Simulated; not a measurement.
**The GaP/InP superlattice along [001]: levels across the interface**

Wanted: how the levels line up in the GaP/InP superlattice along [001]. Spin–orbit coupling is left out of the bands throughout.

Main program and level: unnamed code; DFT, LDA, plane-wave PAW, default files, scalar-relativistic.

This is a report of a sequence of runs, with most program output left out.

**1. Starting point**

The cell holds 16 atoms: 4 Ga, 8 P and 4 In. Its edges and angles: a = 3.927 Å, b = 3.927 Å, c = 23.075 Å, α = 90.0°, β = 90.0°, γ = 90.0°. It derives from GaP and InP. How the cell was made: superlattice; lower half GaP; upper half InP; 8 atomic planes a side; in-plane lattice 5.5531 Å as the cubic edge; in-plane lattice (Å): 5.5531. The structure's axis is c.

**2. Relaxation**

Atoms near a foreign or missing neighbour move off the ideal sites, so they are relaxed first.

input.yaml

```yaml
crystal:
  lattice:
    - [3.9266523443, 0.0, 0.0]
    - [0.0, 3.9266523443, 0.0]
    - [0.0, 0.0, 23.07455]
  atoms:
    - { symbol: Ga, position: [0.0, 0.0, 0.0] }
    - { symbol: P, position: [0.5, 0.0, 0.0578300823] }
    - { symbol: Ga, position: [0.5, 0.5, 0.1156601646] }
    - { symbol: P, position: [0.0, 0.5, 0.1734902468] }
    - { symbol: Ga, position: [0.0, 0.0, 0.2313203291] }
    - { symbol: P, position: [0.5, 0.0, 0.2891504114] }
    - { symbol: Ga, position: [0.5, 0.5, 0.3469804937] }
    - { symbol: P, position: [0.0, 0.5, 0.4048105759] }
    - { symbol: In, position: [0.0, 0.0, 0.4626406582] }
    - { symbol: P, position: [0.5, 0.0, 0.5298105759] }
    - { symbol: In, position: [0.5, 0.5, 0.5969804937] }
    - { symbol: P, position: [0.0, 0.5, 0.6641504114] }
    - { symbol: In, position: [0.0, 0.0, 0.7313203291] }
    - { symbol: P, position: [0.5, 0.0, 0.7984902468] }
    - { symbol: In, position: [0.5, 0.5, 0.8656601646] }
    - { symbol: P, position: [0.0, 0.5, 0.9328300823] }
kpoints:
  mp_grid: { grid: [6, 6, 1] }
scf:
  occupations: { method: fermi_dirac, width: 0.02 }
  n_extra_bands: 16
hamiltonian:
  xc: lda
  pseudopotentials: { kind: paw }
output:
  forces: true
relax:
  f_tol: 0.03
  max_steps: 40
  cell: { fix: [a, b, angles] }
```

The run is started by

```console
$ dft run input.yaml --threads 3 --pin off --max-ram 8192MiB --backend cpu --events-out ev --progress --plain --runs-dir out
```

It took 48 s on 3 threads of Intel Xeon at 2.80GHz (Skylake/Cascade Lake), shared host; peak memory 1 GiB; 2.1 min of CPU time.

The steps of the relaxation:

```csv
step,energy less that of the first step (eV),largest force component (eV/Å),pressure (GPa),volume (Å³)
1,0.0000,1.7270,-0.24,355.78
2,-0.3970,0.2194,0.82,349.55
3,-0.4071,0.0057,0.63,350.28
4*,-0.4058,0.0057,0.63,350.28
```

Relaxation steps marked * repeat the geometry before them on a plane-wave basis chosen anew for their cell, so energy and pressure can jump there.

Forces are held to the 4 operations that the run works with; a distortion that breaks them can't arise in this run.

```csv
cell as run,before,after,change
a (Å),3.927,3.927,+0.0 %
b (Å),3.927,3.927,+0.0 %
c (Å),23.075,22.718,-1.5 %
volume (Å³/atom),22.24,21.89,-1.5 %
```

The atoms that moved most (Å, as changes of fractional coordinates times the final cell):

```csv
atom,dx,dy,dz,length
P16,0.000,0.000,0.133,0.133
P8,0.000,0.000,-0.133,0.133
In15,0.000,0.000,0.118,0.118
Ga7,0.000,0.000,-0.117,0.117
P14,0.000,0.000,0.117,0.117
P6,0.000,0.000,-0.116,0.116
In13,0.000,0.000,0.113,0.113
Ga5,0.000,0.000,-0.112,0.112
```

Numbers from this step:

| Property | Result |
| --- | --- |
| free energy | -42468.8303 eV |
| Fermi energy | 7.881 eV |
| gap by band count | 0.9830 eV |
| symmetry operations | 4 |
| pressure | 0.6275 GPa |

The relaxation ends with a largest force component of 0.0057 eV/Å.

**3. Layer-resolved bands, DOS and potential**

The main run: states along the in-plane path, weighed by the side they lie on, with the projected DOS and the planar potential.

input.yaml

```yaml
crystal:
  lattice:
    - [3.9266523443, 0.0, 0.0]
    - [0.0, 3.9266523443, 0.0]
    - [0.0, 0.0, 22.7179781998]
  atoms:
    - { symbol: Ga, position: [0.0, 0.0, -0.0042510563] }
    - { symbol: P, position: [0.5, 0.0, 0.0534373686] }
    - { symbol: Ga, position: [0.5, 0.5, 0.1110639746] }
    - { symbol: P, position: [0.0, 0.5, 0.1687331306] }
    - { symbol: Ga, position: [0.0, 0.0, 0.2263896405] }
    - { symbol: P, position: [0.5, 0.0, 0.2840564854] }
    - { symbol: Ga, position: [0.5, 0.5, 0.3418155835] }
    - { symbol: P, position: [0.0, 0.5, 0.3989452097] }
    - { symbol: In, position: [0.0, 0.0, 0.4668560683] }
    - { symbol: P, position: [0.5, 0.0, 0.534156182] }
    - { symbol: In, position: [0.5, 0.5, 0.6015223404] }
    - { symbol: P, position: [0.0, 0.5, 0.6689186967] }
    - { symbol: In, position: [0.0, 0.0, 0.7362766754] }
    - { symbol: P, position: [0.5, 0.0, 0.8036296054] }
    - { symbol: In, position: [0.5, 0.5, 0.8708694074] }
    - { symbol: P, position: [0.0, 0.5, 0.9387059536] }
kpoints:
  mp_grid: { grid: [6, 6, 1] }
scf:
  occupations: { method: fermi_dirac, width: 0.02 }
  n_extra_bands: 18
hamiltonian:
  xc: lda
  pseudopotentials: { kind: paw }
output:
  forces: true
  stress: true
  write_potential: true
  volumetric_format: []
  dos:
    projected: true
    de: 0.05
    e_range: [-30, 12]
    nscf_kmesh: { grid: [10, 10, 2] }
    method: { smearing: { sigma: 0.1, scheme: gaussian } }
  eigenstates:
    kpoints:
      - [0.5, 0.5, 0.0]
      - [0.46428571, 0.46428571, 0.0]
      - [0.42857143, 0.42857143, 0.0]
      - [0.39285714, 0.39285714, 0.0]
      - [0.35714286, 0.35714286, 0.0]
      - [0.32142857, 0.32142857, 0.0]
      # [... 26 more points ...]
      - [0.5, 0.4, 0.0]
      - [0.5, 0.45, 0.0]
    e_range: [-8.0, 6.0]
    unfold:
      supercell_matrix: [[1, 0, 0], [0, 1, 0], [0, 0, 1]]
      layers: { axis: 3, edges: [0.11349, 0.29132, 0.60415, 0.79132] }
```

Elapsed: 2.2 min, on 3 threads; peak memory 1.7 GiB; 6.2 min of CPU time.

This step gave:

```
pressure                                       : 0.6274 GPa
gap on the k-mesh                              : 0.9830 eV
zero of energy                                 : valence-band maximum
share of occupied states in no projected shell : 0.0024 of the occupied states in the window
```

A(k,E), total over k along the path and E. Zero: valence-band maximum.

Ten even steps from '_' (0.1 eV⁻¹) to '@' (15.8 eV⁻¹), each cell a mean:
```
____==::..--::--++==============++==::..____________..::::..::++::____
..::..::==--======++====--------::........::::::::::..__--==..__----..
**==::--====--::..--++====--------------::........::====--::::..__::**
::--====::..__..______----::::::------::--::::----::..::::--++++**==::
--::::......____________--::::::::::::::::--::..__::..________..::----
__________________________::--::______________....____________________
______________________________________________________________________
________________________..::::........________________________________
__________________..::--------====----::..::::....____________________
________________----::::--::::::::::::--==------====::________________
____________--==--::==--::----------::----**++++++====++..____________
________::++==::::::..::--==++==----==----::----..::==--****..________
..::==##**--====::--======--::--==::::::....__..======------##**==::..
@@@@%%++--::....--------::::::::::==::::....::..______--========##%%@@
**++--::::--====::==--..________....::::::______::::::..::========****
__..::----::--::==..____..::..::..____::..::..______________..::::..__
__________....::____....__________..____::__..________________________
________......__....________________....__::__..______________________
____..::::......________..........______..__::::::::::::::::--::..____
----::::::::....::::......______....::....::::::----------::..::------
____..::::............______________....::::::::::::::::::--==--______
--==::......__________________________________________________..--==--
```
Columns: k along the path (Å⁻¹) from 0 to 2.73; rows upwards: E (eV) from -7.20 to 3.74.

A(k,E), GaP middle over k along the path and E. Zero: valence-band maximum.

Ten even steps from '_' (0.02 eV⁻¹) to '@' (2.89 eV⁻¹), each cell a mean:
```
____--::..----++%%++----========++----______________..--::..::++::____
..::..::==--====--@@++==--::::::::....____..............====..__::--..
**--::--==--::..__::##==------------..::..........::++++==--::..__::**
..--==--::..__..______**::::::::--==----==--------::......::++++++==..
::::......______________**--::--==------::--::....::..________..::::::
__________________________++**++..____________....____________________
______________________________________________________________________
________________________........______________________________________
__________________::::--::------------..______________________________
______________..--::::::--::::::--..::--==--........__________________
____________--==::::----::::----::--::::--**##%%@@##----::____________
________::++==..::::..::--======::----------++++::--##====++..________
..::--**##------::------==--::--==::::--::::....====++----::****--....
####%%**--::____::::----++++**++==**--::....::..______++**----==%%####
@@**::....::::--::++++==........::::--..::______........--**==----##@@
..--==========++**::____::::..::::__..--....________________--====--..
________......::____::..__________::..__::____________________________
____________::__....________________....__::__________________________
__________::....________..........______..__::..........______________
________--::......::....________....::::..::..::----------..__________
____--==::::--::::......__________....::--==++++======++++##%%##..____
%%%%++----::..________________________________........______..--##%%%%
```
Columns: k along the path (Å⁻¹) from 0 to 2.73; rows upwards: E (eV) from -7.20 to 3.74.

A(k,E), InP middle over k along the path and E. Zero: valence-band maximum.

Values in eV⁻¹, 12 rows by 16 columns, each cell a mean:
```
0.36 0.80 0.83 0.96 1.02 1.45 1.05 1.22 0.54 0.39 0.39 0.34 0.49 0.75 0.95 0.38
1.32 1.07 1.15 0.77 0.71 0.93 1.34 1.04 0.88 0.62 0.45 0.58 0.84 1.19 1.00 1.29
0.81 0.66 0.28 0.10 0.04 0.21 0.33 0.35 0.34 0.40 0.44 0.33 0.20 0.16 0.65 0.81
0.06 0.04 0.03 0.02 0.03 0.06 0.19 0.10 0.06 0.05 0.05 0.05 0.03 0.03 0.04 0.05
0.02 0.02 0.03 0.05 0.32 0.88 1.18 1.10 0.81 0.61 0.67 0.47 0.05 0.03 0.02 0.02
0.03 0.04 0.20 0.85 1.06 0.91 0.80 0.84 0.94 1.19 1.00 1.17 1.09 0.10 0.04 0.03
0.25 0.95 1.35 0.99 1.03 1.34 1.23 1.14 0.74 0.44 0.47 0.74 0.99 1.54 0.84 0.24
2.46 1.49 1.06 1.10 0.91 0.27 0.09 0.30 0.76 0.55 0.49 0.40 0.65 1.13 1.84 2.51
0.21 0.46 0.49 0.51 0.22 0.33 0.36 0.35 0.31 0.46 0.28 0.10 0.07 0.09 0.19 0.19
0.08 0.35 0.55 0.38 0.34 0.07 0.05 0.06 0.31 0.35 0.40 0.50 0.42 0.22 0.11 0.08
1.35 1.07 0.71 0.49 0.39 0.38 0.38 0.39 0.39 0.69 0.99 1.03 1.09 1.30 1.36 1.34
0.07 0.05 0.05 0.07 0.12 0.16 0.19 0.18 0.15 0.11 0.13 0.12 0.10 0.06 0.05 0.07
```
Columns: k along the path (Å⁻¹) from 0 to 2.73; rows upwards: E (eV) from -7.20 to 3.74.

Peaks of A(k,E) at the labelled points: for each region the eleven nearest the zero at most, each over 6 % of that point's highest, less those above the energy where the solved bands run out; weight and spread sum the levels within three half widths or 0.3 eV, so near peaks share levels. Peaks of the spectral function, the first 40 of 81 rows:

```csv
point,weight on,E (eV),A (1/eV),weight near the peak,rms spread of levels (eV)
M,total,-5.92,14.23,4,0.029
M,total,-3.56,12.7,4,0.052
M,total,-3.16,27.73,8,0.037
M,total,-2.78,17.42,4,0.002
M,total,1.34,8.411,2,0.001
M,total,1.72,8.663,2,0
M,total,2.38,16.11,6,0.144
M,total,2.7,15.3,4,0.027
M,GaP middle,-3.62,4.305,1.466,0.052
M,GaP middle,-3.58,4.276,1.466,0.052
M,GaP middle,-3.14,3.274,0.903,0.039
M,GaP middle,-2.78,3.103,0.729,0.001
M,GaP middle,1.34,1.221,0.287,0.001
M,GaP middle,1.72,1.493,0.347,0
M,GaP middle,2.38,2.995,1.011,0.132
M,GaP middle,2.7,2.49,0.645,0.027
M,InP middle,-5.92,4.87,1.376,0.028
M,InP middle,-3.54,0.754,0.153,0.051
M,InP middle,-3.12,7.452,1.91,0.02
M,InP middle,-2.78,3.165,0.7,0.002
M,InP middle,1.34,1.842,0.443,0.001
M,InP middle,1.72,1.617,0.371,0
M,InP middle,2.38,2.974,1.249,0.148
M,InP middle,2.68,3.14,1.342,0.152
Γ,total,-2.18,9.105,2,0
Γ,total,-1.76,14.36,6,0.105
Γ,total,-1.56,10.54,6,0.105
Γ,total,-0.74,10.2,4,0.076
Γ,total,-0.6,10.24,4,0.076
Γ,total,-0.24,5.527,3,0.112
Γ,total,0,8.804,3,0.112
Γ,total,1.1,9.549,3,0.058
Γ,total,1.62,7.585,2,0.031
Γ,total,2.14,8.654,3,0.1
Γ,total,2.34,5.983,4,0.201
Γ,GaP middle,-2.62,1.513,0.326,0
Γ,GaP middle,-2.18,1.34,0.281,0
Γ,GaP middle,-1.76,2.517,0.975,0.1
Γ,GaP middle,-1.58,1.512,0.975,0.1
Γ,GaP middle,-0.74,2.42,0.761,0.069
```

The DOS has structure finer than the step of the table below, so its rows give means over 1 eV, whole bins alone (the curve runs from -16.8 to 3.53 eV). Peaks (eV: height): total -14.9: 149, -14.3: 120; P 3p -2.7: 8.47, -2.3: 8.69, -1.8: 8.38, -1.2: 7.23; P 3s -15.0: 1.17, -14.6: 1.57, -9.9: 5.29, 2.3: 1.95; Ga 4p -3.9: 1.71, -2.7: 1.94, -2.3: 1.94, 2.4: 2.14; In 5p -9.6: 1.60, -2.7: 1.97, -1.9: 1.64, 2.3: 2.37.

Table of DOS by E, zero at the valence-band maximum; means over each step; 7 of 9 lines; values in states/eV/cell:

```csv
E (eV),total,P 3p,P 3s,Ga 4p,In 5p,Ga 4s,In 5s
-16,0,0,0,0,0,0,0
-15,45.3,0.184,0.479,0.0512,0.0549,0.0128,0.0116
-14,34.7,0.254,0.166,0.0100,0.0392,0.00352,0.00952
-13,0.0725,0.00112,0.0347,0.00410,0.00144,0.0281,0.00207
-12,1.73,0.0622,0.776,0.224,0.0827,0.384,0.154
-11,4.71,0.206,2.22,0.674,0.443,0.580,0.402
-10,8.35,0.218,4.63,1.08,1.12,0.364,0.488
-9,1.14,0.0106,0.696,0.0470,0.269,0.00504,0.0275
-8,0,0,0,0,0,0,0
-7,2.92,1.27,0.124,0.212,0.0421,1.14,0.0909
-6,7.00,3.17,0.452,0.349,0.355,1.02,1.57
-5,3.22,1.48,0.418,0.160,0.189,0.301,0.618
-4,5.40,3.00,0.298,1.04,0.533,0.200,0.251
-3,10.4,6.37,0.285,1.64,1.51,0.212,0.249
-2,11.5,7.85,0.179,1.54,1.52,0.118,0.161
-1,6.70,5.05,0.0687,0.571,0.782,0.0324,0.0612
0,0.810,0.686,0.00285,0.0310,0.0671,9.8e-4,0.00203
1,0.543,0.0724,0.113,0.116,0.0716,0.0842,0.0389
2,8.29,1.75,1.28,1.26,1.33,0.918,0.895
3,9.68,2.56,1.12,1.33,1.42,0.863,1.14
```

Sums over each group's atoms; a table of it gives point samples, which can step over narrow peaks. Table of DOS of the group by E, zero at the valence-band maximum; 7 of 18 lines; values in states/eV:

```csv
E (eV),other atoms: P 3p,other atoms: P 3s,other atoms: Ga 4p,other atoms: In 5p,InP middle: P 3p,GaP middle: P 3p,other atoms: Ga 4s
-16,0,0,0,0,0,0,0
-15,0.248,0.507,0.0926,0.0203,4.4e-6,0.0779,0.0221
-14,0.0555,0.00413,0.00209,0.00612,0.0167,3.2e-6,3.6e-4
-13,0,6.9e-6,0,0,0,0,5.8e-6
-12,0.0441,0.620,0.163,0.0577,0.00122,0.0161,0.322
-11,0.142,1.46,0.424,0.317,0.0187,0.0259,0.390
-10,0.184,3.82,0.920,0.870,0.0368,0.0248,0.285
-9,7.1e-4,0.0952,6.7e-4,0.0436,2.9e-4,2.3e-6,1.1e-4
-8,0,0,0,0,0,0,0
-7,0.472,0.0293,0.0205,0.00528,4.6e-4,0.181,0.537
-6,2.72,0.345,0.285,0.327,0.736,0.238,0.578
-5,1.05,0.322,0.126,0.117,0.216,0.142,0.246
-4,2.29,0.213,0.955,0.313,0.176,0.706,0.154
-3,4.46,0.176,1.25,1.03,0.736,0.772,0.141
-2,5.67,0.108,1.11,1.13,1.06,0.865,0.0802
-1,3.82,0.0543,0.376,0.617,0.755,0.481,0.0276
0,0.387,6.0e-4,0.00911,0.0312,0.0995,0.0314,1.4e-4
1,0.0162,0.0258,0.0346,0.00529,4.2e-4,0.00807,0.0249
2,1.30,0.996,0.989,0.947,0.191,0.249,0.740
3,1.94,0.832,0.954,1.02,0.326,0.281,0.602
```

[end of part 1 of 2]

[Logs are printed without paths, hosts, clocks, repeated set-up lines and the standing remarks that a program may print on its own settings, such as how far it seeks lower states.]

[Hosts, paths, dates, database ids (printed as entryN), source tags and the programs' standing remarks are cut or masked in the printed files.]

[Maps of the electrostatic potential energy from the program leave out the sawtooth potential of an applied field or a dipole correction, so their vacuum need not be flat; work functions include it.]
